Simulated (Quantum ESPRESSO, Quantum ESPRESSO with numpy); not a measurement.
# CeO2: deformation potentials from strained cells, part 3 of 3

Aim: how do the band edges of CeO2 move and split under small strains? The cell was relaxed beforehand at this level; its volume lies 3.5 % over that of the starting entry.

Quantum ESPRESSO 7.5; DFT PBE, scalar-relativistic, plane waves, SSSP efficiency pseudopotentials.

So far. Step 10 (Ground state of the strained cell: along z, -1 %): The run ends at a pressure of 1.76 GPa.

## 15. Strained cell: shear along [111], -1 %

bands.in

```
&CONTROL
  verbosity = 'high'
  calculation   = 'bands'
  prefix        = 'x'
  outdir        = './tmp'
  pseudo_dir    = './pseudo'
/
&SYSTEM
  nbnd = 18
  ibrav       = 0
  nat         = 3
  ntyp        = 2
  ecutwfc     = 60.0
  ecutrho     = 480.0
  occupations = 'fixed'
/
&ELECTRONS
  diago_full_acc = .true.
  diago_thr_init = 1.0d-9
  conv_thr         = 1.0d-10
  mixing_beta      = 0.7
  electron_maxstep = 100
/
ATOMIC_SPECIES
 Ce    140.1160  Ce.upf
 O      15.9990  O.upf
CELL_PARAMETERS angstrom
    -0.054689189    2.707114845    2.707114845
     2.707114845   -0.054689189    2.707114845
     2.707114845    2.707114845   -0.054689189
ATOMIC_POSITIONS crystal
 Ce     0.000000000   0.000000000   0.000000000
 O      0.250491863   0.250491863   0.250491863
 O      0.749508137   0.749508137   0.749508137
K_POINTS crystal
 13
   0.000000000  0.500000000  0.000000000 1
   0.500000000  0.000000000  0.000000000 1
   0.000000000  0.000000000  0.500000000 1
   0.500000000  0.500000000  0.500000000 1
   0.000000000  0.500000000  0.500000000 1
   0.500000000  0.000000000  0.500000000 1
   0.500000000  0.500000000  0.000000000 1
   0.000000000 -0.267929132  0.267929132 1
  -0.267929132  0.000000000  0.267929132 1
  -0.267929132  0.267929132  0.000000000 1
  -0.267929132  0.464141737 -0.267929132 1
  -0.267929132 -0.267929132  0.464141737 1
   0.464141737 -0.267929132 -0.267929132 1
```

Launch:

```sh
$ OMP_NUM_THREADS=1 mpirun -n 4 pw.x -nk 4 -in bands.in > bands.out
```

Log:

```text
[banner, memory and clock lines left out]
Program PWSCF v.7.5

     file Ce.upf: wavefunction(s)  6S 0P 5D 0D 4F 0F renormalized
     file O.upf: wavefunction(s)  2P renormalized

     Atomic positions and unit cell read from directory:
     ./tmp/x.save/

     Message from routine setup:
     using ibrav=0 with symmetry is DISCOURAGED, use correct ibrav instead

     G-vector sticks info

     bravais-lattice index     =            0
     lattice parameter (alat)  =       7.2354  a.u.
     unit-cell volume          =     275.8734 (a.u.)^3
[...]
-21.8480  -7.7938  -5.6038  -4.4209  -4.3883  -1.8505   7.6162   7.6192
[...]
13.1001  13.1256

          k = 0.3501 0.3501-0.3431 (  2172 PWs)   bands (ev):

[...]
13.1001  13.1256

          k = 0.3572 0.3572 0.3572 (  2144 PWs)   bands (ev):

[...]
13.0652  13.0652

     [... levels at further points cut ...]
          k =-0.6937 0.3212 0.3212 (  2170 PWs)   bands (ev):

   -21.8220  -7.4483  -6.7926  -4.4520  -2.9949  -2.5750   7.9803   8.1932
     8.5014   9.1476   9.2594  10.4716  12.4180  12.5385  12.6561  12.7028
    12.7400  12.8138

     XML data file, pseudopotentials, collected wavefunctions
```

Wall time 4.3 s (4 MPI ranks of Intel Xeon Platinum 8488C (Sapphire Rapids), shared host); peak memory 0.34 GiB.

From the highest filled level of the list; bands 1 to 12 are filled. Levels at the listed points:

```tsv
k1	k2	k3	band 10 (eV)	band 11 (eV)	band 12 (eV)	band 13 (eV)	band 14 (eV)	band 15 (eV)
0	0.5	0	-1.185	-0.8652	-0.7095	1.849	2.018	2.018
0.5	0	0	-1.185	-0.8652	-0.7095	1.849	2.018	2.018
0	0	0.5	-1.185	-0.8652	-0.7095	1.849	2.018	2.018
0.5	0.5	0.5	-1.109	-0.7386	-0.7386	1.869	2.034	2.034
0	0.5	0.5	-0.8322	-0.6582	-0.567	1.891	1.977	1.982
0.5	0	0.5	-0.8322	-0.6582	-0.567	1.891	1.977	1.982
0.5	0.5	0	-0.8322	-0.6582	-0.567	1.891	1.977	1.982
0	-0.2679	0.2679	-1.281	-1.237	-0.0059	1.931	2.072	2.152
-0.2679	0	0.2679	-1.281	-1.237	-0.0059	1.931	2.072	2.152
-0.2679	0.2679	0	-1.281	-1.237	-0.0059	1.931	2.072	2.152
-0.2679	0.4641	-0.2679	-1.324	-1.212	0	1.946	2.067	2.184
-0.2679	-0.2679	0.4641	-1.324	-1.212	0	1.946	2.067	2.184
0.4641	-0.2679	-0.2679	-1.324	-1.212	0	1.946	2.067	2.184
```

## 16. Deformation potentials

Levels of different cells share no zero. Differences between bands need none; single edges are taken against the potential at the nuclei and a deep semicore band.

This step: DFT PBE, scalar-relativistic, plane waves, SSSP efficiency pseudopotentials (Quantum ESPRESSO with numpy post-processing).

This step gave:

* bulk modulus: 174.5 GPa
* conduction volume potential: -2.326 eV, from the electrostatic potential at the nuclei
* valence volume potential: 0.484 eV, from the electrostatic potential at the nuclei
* C11: 330.4 GPa
* C12: 96 GPa
* C44: 49.2 GPa
* Ξu of the L valleys: -0.762 eV, Herring-Vogt Xi_u of that conduction valley
* Ξu of the X valleys: 0.849 eV, Herring-Vogt Xi_u of that conduction valley
* effective acoustic potentials: 2.4 eV, electrons, as the scattering model takes them: the volume part, with a shear part where a uniaxial potential or b and d were obtained; below cubic symmetry the r.m.s. over the strain directions that were run, each counted once
* volume deformation potential of the gap: -2.809 eV, dE_gap/dlnV
* pressure coefficient of the gap: 16.1 meV/GPa

Central differences at +-0.01; hydro per unit volume strain; trig: xy = yz = xz; mean over a degenerate set; potential at the nuclei: smooth potential under a Gaussian of 0.2 Å, mean over atoms; neither reference gives absolute potentials. Deformation, by row:

```tsv
strain	band	point	kx (Å⁻¹)	ky (Å⁻¹)	kz (Å⁻¹)	dE/d(strain), from the electrostatic potential at the nuclei (eV)	the same from the deepest semicore band (eV)	lowest branch less the mean (eV)	highest branch less the mean (eV)
hydro	conduction	L	-0.574	0.574	-0.574	-2.326	-	-	-
hydro	conduction	X	-1.149	0	0	-2.361	-	-	-
hydro	valence	Γ-K 0.71	0	0.616	-0.616	0.484	-	-	-
zz	conduction	L	-0.574	0.574	-0.574	-2.314	-	-	-
zz	conduction	X	-1.149	0	0	-2.631	-	-	-
zz	conduction	X	0	0	-1.149	-1.783	-	-	-
zz	valence	Γ-K 0.71	0	0.616	-0.616	1.209	-	-	-
zz	valence	Γ-K 0.71	0.616	-0.616	0	-0.974	-	-	-
trig	conduction	L	-0.574	0.574	-0.574	0.511	0.501	-	-
trig	conduction	L	-0.574	-0.574	0.574	0.512	0.502	-	-
trig	conduction	L	-0.574	-0.574	-0.574	-1.52	-1.53	-	-
trig	conduction	X	-1.149	0	0	0.035	0.025	-	-
trig	valence	Γ-K 0.71	0	0.616	-0.616	0.093	0.083	-	-
trig	valence	Γ-K 0.71	-0.616	0	-0.616	-0.107	-0.117	-	-
```

One per cent more volume, by uniform scaling, moves the gap of 1.85 eV by -28 meV.

## 17. Outcome

```yaml
bulk_modulus: 174.5 GPa
conduction_volume_potential: -2.326 eV, from the electrostatic potential at the nuclei
valence_volume_potential: 0.484 eV, from the electrostatic potential at the nuclei
c11: 330.4 GPa
c12: 96 GPa
c44: 49.2 GPa
u_of_the_l_valleys: -0.762 eV, Herring-Vogt Xi_u of that conduction valley
u_of_the_x_valleys: 0.849 eV, Herring-Vogt Xi_u of that conduction valley
effective_acoustic_potentials: 2.4 eV, electrons, as the scattering model takes them: the volume part, with a shear part where a uniaxial potential or b and d were obtained; below cubic symmetry the r.m.s. over the strain directions that were run, each counted once
volume_deformation_potential_of_the_gap: -2.809 eV, dE_gap/dlnV
pressure_coefficient_of_the_gap: 16.1 meV/GPa
```

What this shows: The gap changes by -2.81 eV per unit of uniform volume strain, and by 16 meV per GPa of hydrostatic pressure. Uniform shrinking of the cell opens the gap. Differences between bands need no reference. Shifts of a single edge depend on the reference, and neither one used here is absolute. Spin–orbit coupling is left out, which can shift and split bands of the heavier elements. The run has no spin, although the cell holds d or f elements that can carry moments.

Computed beside measured:

| quantity | measured | PBE, Quantum ESPRESSO |
| --- | --- | --- |
| band gap (least gap) (eV) | 3.23 | 1.85 (-1.38 eV) |

Measured values from pmc:10646950 (2023).

**Verdict.** The band gap is off by -1.38 eV. Local and semilocal functionals usually give gaps below the measured ones. An optical gap can lie under the band gap by the exciton's binding. Spin-orbit coupling, left out here, can change the gap with such heavy elements. Zero-point and thermal motion shift the measured gap.

[Launcher and loader lines and one remark on files are left out of these logs.]

[Logs are printed without paths, hosts, clocks, repeated set-up lines and the standing remarks that a program may print on its own settings, such as how far it seeks lower states.]

[Hosts, paths, dates, database ids (printed as entryN), source tags and the programs' standing remarks are cut or masked in the printed files.]
